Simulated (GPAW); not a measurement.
# Quasiparticle gap of MgTe (P6_3mc) in GPAW

Aim: the G0W0 gap of MgTe (P6_3mc) on PBE, step by step.

Main program and level: GPAW 26.7.0; PBE and many-body steps on it, plane waves.

## 1. Set-up

The structure is hexagonal, space group P6_3mc (No. 186). The conventional cell has a = 4.520 Å, b = 4.520 Å, c = 7.330 Å, α = 90.00°, β = 90.00°, γ = 120.00°. Nearest to Mg lie 4 Te at 2.74 to 2.82 Å. Nearest to Te lie 4 Mg at 2.74 to 2.82 Å. Farther neighbours and most contacts between anions are not listed.

The cell and positions come from the Crystallography Open Database and are kept as given unless a step says otherwise. Spin-orbit coupling is left out unless a step names it.

## 2. Ground state

This step: GPAW 26.7.0; DFT, PBE, plane waves, PAW.

The ground-state density comes first.

The input, run.py:

```python
import json
import numpy as np
from gpaw.mpi import world
from ase import Atoms
from gpaw import GPAW, PW, FermiDirac

atoms = Atoms(['Mg', 'Mg', 'Te', 'Te'],
    cell=[[4.5200000000, 0.0000000000, 0.0000000000],
      [-2.2600000000, 3.9144348251, 0.0000000000],
      [0.0000000000, 0.0000000000, 7.3300000000]],
    scaled_positions=[[0.3333333333, 0.6666666667, 0.0000000000],
      [0.6666666667, 0.3333333333, 0.5000000000],
      [0.3333333333, 0.6666666667, 0.3850000000],
      [0.6666666667, 0.3333333333, 0.8850000000]],
    pbc=(True, True, True))
calc = GPAW(mode=PW(450),
    xc='PBE',
    kpts={'size': (6, 6, 4), 'gamma': True},
    occupations=FermiDirac(0.001),
    nbands=-8,
    convergence={'density': 1e-6, 'bands': -3},
    maxiter=100,
    txt='gs.txt')
atoms.calc = calc
res = {'energy': atoms.get_potential_energy()}
kpts = calc.get_ibz_k_points()
res['kpts'] = kpts
res['eigenvalues'] = [calc.get_eigenvalues(kpt=k) for k in range(len(kpts))]
res['n_electrons'] = calc.get_number_of_electrons()
calc.write('gs.gpw')

if world.rank == 0:
    with open('result.json', 'w') as f:
        json.dump(res, f, default=lambda x: x.tolist())
```

Started as:

```
> mpirun -n 4 gpaw python run.py
```

Numbers of over 12 decimals in the logs are rounded to 6 here.

The program printed:

```text
__  _  _
 | _ |_)|_||  |
 |__||  | ||/\| - 26.7.0

Input parameters:
  mode=PW(ecut=450.000000),
  convergence={'density': 1e-06, 'bands': -3},
  kpts=MonkhorstPack(size=(6, 6, 4), gamma=True),
  maxiter=100,
  nbands=-8,
  occupations=Occupations(name='fermi-dirac', width=0.001, fixmagmom=False),
  xc=XC(name='PBE')
  [... matrices ...]
Diagonalizing LCAO Hamiltonian
Converting LCAO to pw mode

            Te

        Te  Mg

        Mg

Atoms  # Å, Bohr magnetons
|   | symbol |         x |        y |        z |    initial magnetic moments |
| 0 |     Mg | -0.000000 | 2.609623 | 0.000000 | ( 0.0000,  0.0000,  0.0000) |
| 1 |     Mg |  2.260000 | 1.304812 | 3.665000 | ( 0.0000,  0.0000,  0.0000) |
| 2 |     Te | -0.000000 | 2.609623 | 2.822050 | ( 0.0000,  0.0000,  0.0000) |
| 3 |     Te |  2.260000 | 1.304812 | 6.487050 | ( 0.0000,  0.0000,  0.0000) |

Unit cell  # Å
| periodic |         x |        y |        z |  lengths |     angles |
|      yes |  4.520000 | 0.000000 | 0.000000 | 4.520000 |  90.000000 |
|      yes | -2.260000 | 3.914435 | 0.000000 | 4.520000 |  90.000000 |
|      yes |  0.000000 | 0.000000 | 7.330000 | 7.330000 | 120.000000 |

Number of symmetries: 6
Symmetry operations  # r_c * U_cc + t_c -> r_c
|   | kind |            matrix            |
| 0 |  σ   |  1, 1, 0,  0,-1, 0,  0, 0, 1 |
| 1 |  E   |  1, 0, 0,  0, 1, 0,  0, 0, 1 |
| 2 |  C3  |  0, 1, 0, -1,-1, 0,  0, 0, 1 |
| 3 |  σ   |  0,-1, 0, -1, 0, 0,  0, 0, 1 |
| 4 |  σ   | -1, 0, 0,  1, 1, 0,  0, 0, 1 |
| 5 |  C3  | -1,-1, 0,  1, 0, 0,  0, 0, 1 |

BZ-sampling:
  Number of BZ points: 144
  Number of IBZ points: 24

  Monkhorst-Pack size: [6, 6, 4]
  Monkhorst-Pack shift: [0.083333, 0.083333, 0.125]

K-points  # in reciprocal-cell coordinates
|     |                                coordinates |     weight |
|   0 | (  0.00000000,   0.00000000,   0.00000000) | 0.00694444 |
|   1 | (  0.00000000,   0.00000000,   0.25000000) | 0.01388889 |
|   2 | (  0.00000000,   0.00000000,   0.50000000) | 0.00694444 |
|   3 | (  0.16666667,   0.00000000,  -0.25000000) | 0.04166667 |
|   4 | (  0.16666667,   0.00000000,   0.00000000) | 0.04166667 |
|   5 | (  0.16666667,   0.00000000,   0.25000000) | 0.04166667 |
|   6 | (  0.16666667,   0.00000000,   0.50000000) | 0.04166667 |
|   7 | (  0.33333333,  -0.16666667,   0.00000000) | 0.04166667 |
|   8 | (  0.33333333,  -0.16666667,   0.25000000) | 0.08333333 |
|   9 | (  0.33333333,  -0.16666667,   0.50000000) | 0.04166667 |
| ... |                                            |            |
|  23 | (  0.50000000,   0.50000000,   0.50000000) | 0.02083333 |

Plane wave coefficients: 2838
Cutoff: 450.000000 eV

Spin-components: 1 (collinear spins)
Bands:           24
Projectors:      20
Spin-degeneracy: 2
Datatype:        complex128

  Storage: CPU
  Wave functions: 25_832_448 bytes (6_458_112 per core)
  Projectors: 24_756_096 bytes (6_189_024 per core)
  [... matrices ...]
Parallelization:
  kpt:    4
  domain: 1
  band:   1

Density:
  Valence electrons: 32.0
  Components: 1
  Grid points: [24 24 36]
  Charge: 0.0  # |e|

Potential:
  Grid points: [24 24 36]

species:
  Mg:
    name:    Magnesium
    Z:       12.0
    valence: 10
    core:    2
    charge:  0.0  # [|e|]
    compensation charges:
      type: gauss
      rc: 0.33  # [Å]
      lmax: 2
    cutoffs:
      filter: 1.86  # [Å]
      core: 0.54  # [Å]
    projectors
    | kind |    occ | energy [eV] | rcut [Å] |
    |   2s |  2.000 |     -79.840 |    1.090 |
    |   3s |  2.000 |      -4.705 |    1.090 |
    |   2p |  6.000 |     -46.613 |    1.085 |
    |   3p |  0.000 |      -1.330 |    1.085 |
    |    d |        |       0.000 |    1.037 |

    Using partial waves for Mg as LCAO basis

  Te:
    name:    Tellurium
    Z:       52.0
    valence: 6
    core:    46
    charge:  0.0  # [|e|]
    compensation charges:
      type: gauss
      rc: 0.36  # [Å]
      lmax: 2
    cutoffs:
      filter: 2.09  # [Å]
      core: 3.17  # [Å]
    projectors
    | kind |    occ | energy [eV] | rcut [Å] |
    |   5s |  2.000 |     -15.089 |    1.180 |
    |   5p |  4.000 |      -5.955 |    1.196 |
    |    s |        |      12.123 |    1.180 |
    |    p |        |      21.256 |    1.196 |
    |    d |        |       0.000 |    1.238 |

    Using partial waves for Te as LCAO basis

Reference energy: -380480.656645  # eV

eigensolver:
  PPCG
  Converge bands: -3
  niter=2

density mixing:
  MSR1-Mixer
  Pratt-step length: 0.05
  Maximum mixing coefficient: 0.75
  Old densities: 10
  SVD Regularization: 0.005
  Good broyden scale: 1.0
  Trust region scale: 1.0
  Backstep threshold: 4.0
  History deletion threshold: 6.0
  Fourier metric: weight=20.0, sigma=0.015

occupation numbers:
  Fermi-Dirac:
    width: 0.0010  # eV

poisson solver:
  ecut: 3600.000000  # eV

xc functional:
  name: PBE with 2 nearest neighbor stencil

Initialization done in: 0.800 s

convergence criteria:
- Maximum integral of absolute [dens]ity change: 1e-06 electrons / valence electron
- Maximum [total energy] change in last 3 cyles: 0.0005 eV / valence electron
- Maximum integral of absolute [eigenst]ate change: 4e-08 eV^2 / valence electron
maximum number of iterations: 100

SCF iterations
|iter     |     time |      energy | eigst |  dens |
|iter:   1|  |  -13.286901 | +0.65 |       |
|iter:   2|  |  -13.241595 | -0.87 | -1.18 |
|iter:   3|  |  -13.040098 | -1.33 | -1.22 |
|iter:   4|  |  -13.052573 | -2.69 | -1.79 |
|iter:   5|  |  -13.054880c| -3.20 | -2.28 |
|iter:   6|  |  -13.054948c| -4.41 | -3.16 |
|iter:   7|  |  -13.054954c| -4.89 | -3.73 |
|iter:   8|  |  -13.054954c| -6.07 | -4.65 |
|iter:   9|  |  -13.054954c| -7.18 | -5.03 |
|iter:  10|  |  -13.054954c| -7.95c| -5.93 |
|iter:  11|  |  -13.054954c| -8.53c| -6.49c|

Converged in 11 steps
SCF loop duration: 6.018 s (0.547 s/step)
Energy contributions relative to reference atoms: (reference = -380480.656645)
  [... matrices ...]
Energy contributions:
  Kinetic:          28.290749
  Coulomb:         -25.652070
  Zero:              0.347611
  External:          0.000000
  Xc:              -16.041244
  Entropy:          -0.000000
  Spinorbit:         0.000000
  ----------------------------
  Free energy:     -13.054954
  Extrapolated:    -13.054954

dipole moment: (-0.000064, -0.000111, -4.124343)  # |e|*Ang

Fermi level: 3.484
Eigenvalues  # (at kpt = [0.000, 0.000, 0.000])
| band index |      eig [eV] | occ [0-2] |
|          0 |       -72.756 |     2.000 |
|        ... |               |           |
|          8 |        -7.937 |     2.000 |
|          9 |        -7.279 |     2.000 |
|         10 |        -0.913 |     2.000 |
|         11 |         1.839 |     2.000 |
|         12 |         1.839 |     2.000 |
|         13 |         2.342 |     2.000 |
|         14 |         2.342 |     2.000 |
|         15 |         2.493 |     2.000 |
|         16 |         5.066 |     0.000 |
|         17 |         5.412 |     0.000 |
|         18 |         7.711 |     0.000 |
|         19 |         7.711 |     0.000 |
|         20 |         8.129 |     0.000 |
|         21 |         8.683 |     0.000 |
|         22 |         8.683 |     0.000 |
|         23 |         9.732 |     0.000 |

Gap: 2.573 eV
Transition (v -> c):
  (s=0, k=0, n=15, [0.00, 0.00, 0.00]) -> (s=0, k=0, n=16, [0.00, 0.00, 0.00])
No difference between direct/indirect transitions
# Writing to gs.gpw (mode='')
  [... matrices ...]
```

It took 8.3 s on 4 MPI ranks of Arm Neoverse V2, shared host; peak memory 0.73 GiB; 33 s of CPU time.

Numbers from this step:

```
total energy               : -13.05 eV
gap                        : 2.573 eV
k of the valence top       : 0, 0, 0
k of the conduction bottom : 0, 0, 0
least direct gap           : 2.573 eV
```

The gap is direct, at Γ.

## 3. Empty states on the mesh, 3×3×2 mesh, 84 bands

The sums over transitions need many empty states on a uniform mesh; this step solves for them.

The input, run.py:

```python
import json
import numpy as np
from gpaw.mpi import world
from gpaw import GPAW

calc = GPAW('gs.gpw').fixed_density(kpts={'size': (3, 3, 2), 'gamma': True},
    nbands=98,
    convergence={'bands': 84},
    txt='nscf.txt')
calc.write('full.gpw', mode='all')
res = {}
kpts = calc.get_ibz_k_points()
res['kpts'] = kpts
res['eigenvalues'] = [calc.get_eigenvalues(kpt=k) for k in range(len(kpts))]
res['n_electrons'] = calc.get_number_of_electrons()

if world.rank == 0:
    with open('result.json', 'w') as f:
        json.dump(res, f, default=lambda x: x.tolist())
```

Started as:

```
> mpirun -n 4 gpaw python run.py
```

The program printed:

```text
Diagonalizing LCAO Hamiltonian
Converting LCAO to pw mode
convergence criteria:
- Maximum integral of absolute [eigenst]ate change: 4e-08 eV^2 / valence electron
maximum number of iterations: 100

SCF iterations
|iter     |     time |      energy | eigst |  dens |
|iter:   1|  |             | +3.82 |       |
|iter:   2|  |             | +2.62 |       |
|iter:   3|  |             | +1.63 |       |
[...]
|iter:  12|  |             | -6.52 |       |
|iter:  13|  |             | -7.01 |       |
|iter:  14|  |             | -7.56c|       |
SCF steps: 14
  __  _  _
 | _ |_)|_||  |
 |__||  | ||/\| - 26.7.0

Input parameters:
  mode=PW(ecut=450.000000),
  convergence={'bands': 84},
  gpts=array([24, 24, 36]),
  kpts=MonkhorstPack(size=(3, 3, 2), gamma=True),
  maxiter=100,
  nbands=98,
  occupations=Occupations(name='fermi-dirac', width=0.001, fixmagmom=False),
  parallel={},
  xc=XC(name='PBE')
# Writing to full.gpw (mode='all')
  [... matrices ...]

timing:  # [seconds]
  Total: 0.042  # ━━━━━━━━━━━━━━━━━━━━━━━━━━━━━━━━━━━━━━━━━━━━━━━━━━━━━━━━━━━
```

Wall time 12 s (4 MPI ranks); peak memory 0.71 GiB.

Numbers from this step:

```
gap                                                           : 2.573 eV
k of the valence top                                          : 0, 0, 0
k of the conduction bottom                                    : 0, 0, 0
least direct gap                                              : 2.573 eV
k points computed                                             : 6
lowest point of the top converged band, above the valence top : 32.42 eV
```

On this mesh the gap is 2.573 eV.

## 4. Screening and self-energy, 3×3×2 mesh, 74 bands, screening to 40 eV

Now the one-shot GW correction: screening in the RPA, then the self-energy of the levels asked for.

This step: G0W0 on PBE, plane waves, PAW.

The input, run.py:

```python
import json
import numpy as np
from gpaw.mpi import world
from gpaw.response.g0w0 import G0W0

gw = G0W0('full.gpw',
    filename='gw',
    kpts=[0],
    bands=(14, 18),
    ecut=40,
    nbands=74,
    integrate_gamma='WS',
    ppa=True)
gw.calculate()
res = {mode: {k: v for k, v in r.items() if k != 'sigma_eskwn'}
       for mode, r in gw.all_results.items()}

if world.rank == 0:
    with open('result.json', 'w') as f:
        json.dump(res, f, default=lambda x: x.tolist())
```

Started as:

```
> mpirun -n 4 gpaw python run.py
```

The program printed:

```text
Using integrator: PointIntegrator
FrequencyGridDescriptor(from 0.000+0.000j to 0.000+27.211j eV, 2 points)
Nonperiodic BCs:  [False False False]
Using integrator: PointIntegrator
FrequencyGridDescriptor(from 0.000+0.000j to 0.000+27.211j eV, 2 points)
Nonperiodic BCs:  [False False False]
  ___  _ _ _
 |   || | | |
 | | || | | |
 |__ ||_____|
 |___|

BZ k-points: Symmetries present (total): 6

  [... matrices ...]
18 k-points: 3 x 3 x 2 Monkhorst-Pack grid + [0.000000,0.000000,1/4]
6 k-points in the irreducible part of the Brillouin zone
       k-points in crystal coordinates                weights
   0:     0.00000000    0.00000000    0.00000000          1/18
   1:     0.00000000    0.00000000    0.50000000          1/18
   2:     0.33333333    0.00000000    0.00000000          6/18
   3:     0.33333333    0.00000000    0.50000000          6/18
   4:     0.33333333    0.33333333    0.00000000          2/18
   5:     0.33333333    0.33333333    0.50000000          2/18

Distributing spins, k-points and bands (1 x 1 x 4) over 4 processes
Number of blocks: 1

Quasi particle states:
k-points (IBZ indices): [0]
Band range: (14, 18)
  [... matrices ...]
Computational parameters:
Plane wave cut-off: 40 eV
Number of bands: 74
Coulomb cutoff: None
Broadening: 0.1 eV

fxc modes: GW
Kernel: RPA
Using Godby-Needs plasmon-pole approximation:
  Fitting energy: i*E0, E0 = 1.000 Hartree
Summing all q:

Calculating screened Coulomb potential
No Coulomb truncation
FrequencyGridDescriptor(from 0.000+0.000j to 0.000+27.211j eV, 2 points)
Removing empty qpoint cache files...

Calculating chi0 body with:
    Ground state adapter containing:
    Number of spins: 1
    Number of kpoints: 18
    Number of irreducible kpoints: 6
    Number of completely occupied states: 16
    Number of partially occupied states: 16
    Occupied states memory: 5.0625 M / cpu

    Linear response parametrization:
    q_c: [0.0, 0.0, 0.0]
    Number of frequency points: 2
    Planewave cutoff: 40.0
    Number of bands: 74
    Number of planewaves: 73
    Broadening (eta): 1e-06
    comm.size: 4
    kncomm.size: 4
    blockcomm.size: 1

    Memory estimate of potentially large arrays:
        chi0_wGG: 0.162628 M / cpu
Integrating chi0 body.

Symmetries of q_c:
    Direct symmetries (Uq -> q): 6
    Indirect symmetries (TUq -> q): 6
In total 12 allowed symmetries.

  [... matrices ...]
6 groups of equivalent kpoints. 66.666667% reduction.

Integral kind: response function
Integrating chi0 head and wings.

Symmetries of q_c:
    Direct symmetries (Uq -> q): 6
    Indirect symmetries (TUq -> q): 6
In total 12 allowed symmetries.

  [... matrices ...]
6 groups of equivalent kpoints. 66.666667% reduction.

Integral kind: response function wings

Calculating chi0 body with:
    Ground state adapter containing:
    Number of spins: 1
    Number of kpoints: 18
    Number of irreducible kpoints: 6
    Number of completely occupied states: 16
    Number of partially occupied states: 16
    Occupied states memory: 5.0625 M / cpu

[... the further q-points ...]

Results:
f:      Occupation numbers
eps:     KS-eigenvalues [eV]
vxc:     KS vxc [eV]
exx:     Exact exchange [eV]
sigma:   Self-energies [eV]
dsigma:  Self-energy derivatives
Z:       Renormalization factors
qp:      QP-energies [eV]

k-point 0 (0): (0.000, 0.000, 0.000)                GW
band       f     eps     vxc     exx   sigma  dsigma       Z      qp
                                                                   GW
  14   1.000   2.342 -13.620 -15.947   1.966  -0.257   0.796   2.055
  15   1.000   2.493 -13.586 -15.712   1.832  -0.254   0.797   2.258
  16   0.000   5.066 -10.858  -6.925  -3.071  -0.230   0.813   5.766
  17   0.000   5.412  -9.889  -5.921  -3.162  -0.239   0.807   6.064
```

It took 8.7 s on 4 MPI ranks; peak memory 1 GiB.

This step gave:

```yaml
g0w0_gap_on_the_points_computed: 3.508 eV
least_direct_g0w0_gap_on_the_computed_points: 3.508 eV
z_at_the_valence_top: 0.7974
z_at_the_conduction_bottom: 0.8127
starting_gap_on_the_mesh: 2.573 eV
k_of_the_valence_top: 0, 0, 0
k_of_the_conduction_bottom: 0, 0, 0
```

The gap on the mesh goes from 2.57 eV to 3.51 eV, a correction of +0.94 eV.

Limits: finite bands, cutoff and mesh; no spin-orbit coupling; coarse k mesh. v1 is the top filled band, c1 the lowest empty one. The levels before and after the correction (eV, zero at the valence-band top of each column):

```tsv
	conduction bottom	valence top
Kohn-Sham	2.57	0.00
G0W0	3.51	0.00
```

```tsv
	level	energy (eV)
Kohn-Sham	Γ v2	-0.152
Kohn-Sham	Γ v1	0.000
Kohn-Sham	Γ c1	2.573
Kohn-Sham	Γ c2	2.919
G0W0	Γ v2	-0.203
G0W0	Γ v1	0.000
G0W0	Γ c1	3.508
G0W0	Γ c2	3.805
```

## 5. Where the time went

Times are wall times on 4 MPI ranks of Arm Neoverse V2, shared host, good to a factor of about two.

```tsv
step	time	share	memory (GiB)
ground state	8.3 s	29 %	0.73
empty states on the mesh	12 s	41 %	0.71
screening and self-energy	8.7 s	31 %	1.0
```

## 6. What came out

```
PBE gap              : 2.57 eV, direct
G0W0 gap on the mesh : 3.51 eV
GW settings          : 3×3×2 mesh, 74 bands, screening to 40 eV, Godby-Needs plasmon pole
known limits         : not at the basis limit; no spin-orbit coupling; coarse k mesh
```

**Reading.** G0W0 moves the gap on the mesh from 2.57 eV to 3.51 eV (+0.94 eV), with Z of 0.80 and 0.81 at the edges. Only 1 of the mesh's irreducible points was corrected, so a valley elsewhere could overtake. Bands and cutoff are finite, so the gap is not at the basis limit. The miss can reach some tenths of an eV and take either sign; the mesh is an error of its own. These stock PAW sets were not made for GW; the filled d or f shell of Te lies in the frozen core, which bears on start and correction. In the G0W0 run levels were corrected at 1 k point alone, so a gap called «on the mesh» is the least over those, and an edge elsewhere would be missed. The 3×3×2 mesh is coarse for this cell, which bears on the long-range parts of exchange and screening. The many-body steps are scalar-relativistic: spin-orbit coupling is not in them.

[Paths, hosts, dates, memory and timing lines, banners, echoed tables and standing remarks are left out of the program output.]

[Logs are printed without paths, hosts, clocks, repeated set-up lines and the standing remarks that a program may print on its own settings, such as how far it seeks lower states.]

[Runs of the session that timed out or met a known fault of the program may be left out.]

[Hosts, paths, dates, database ids (printed as entryN), source tags and the programs' standing remarks are cut or masked in the printed files.]
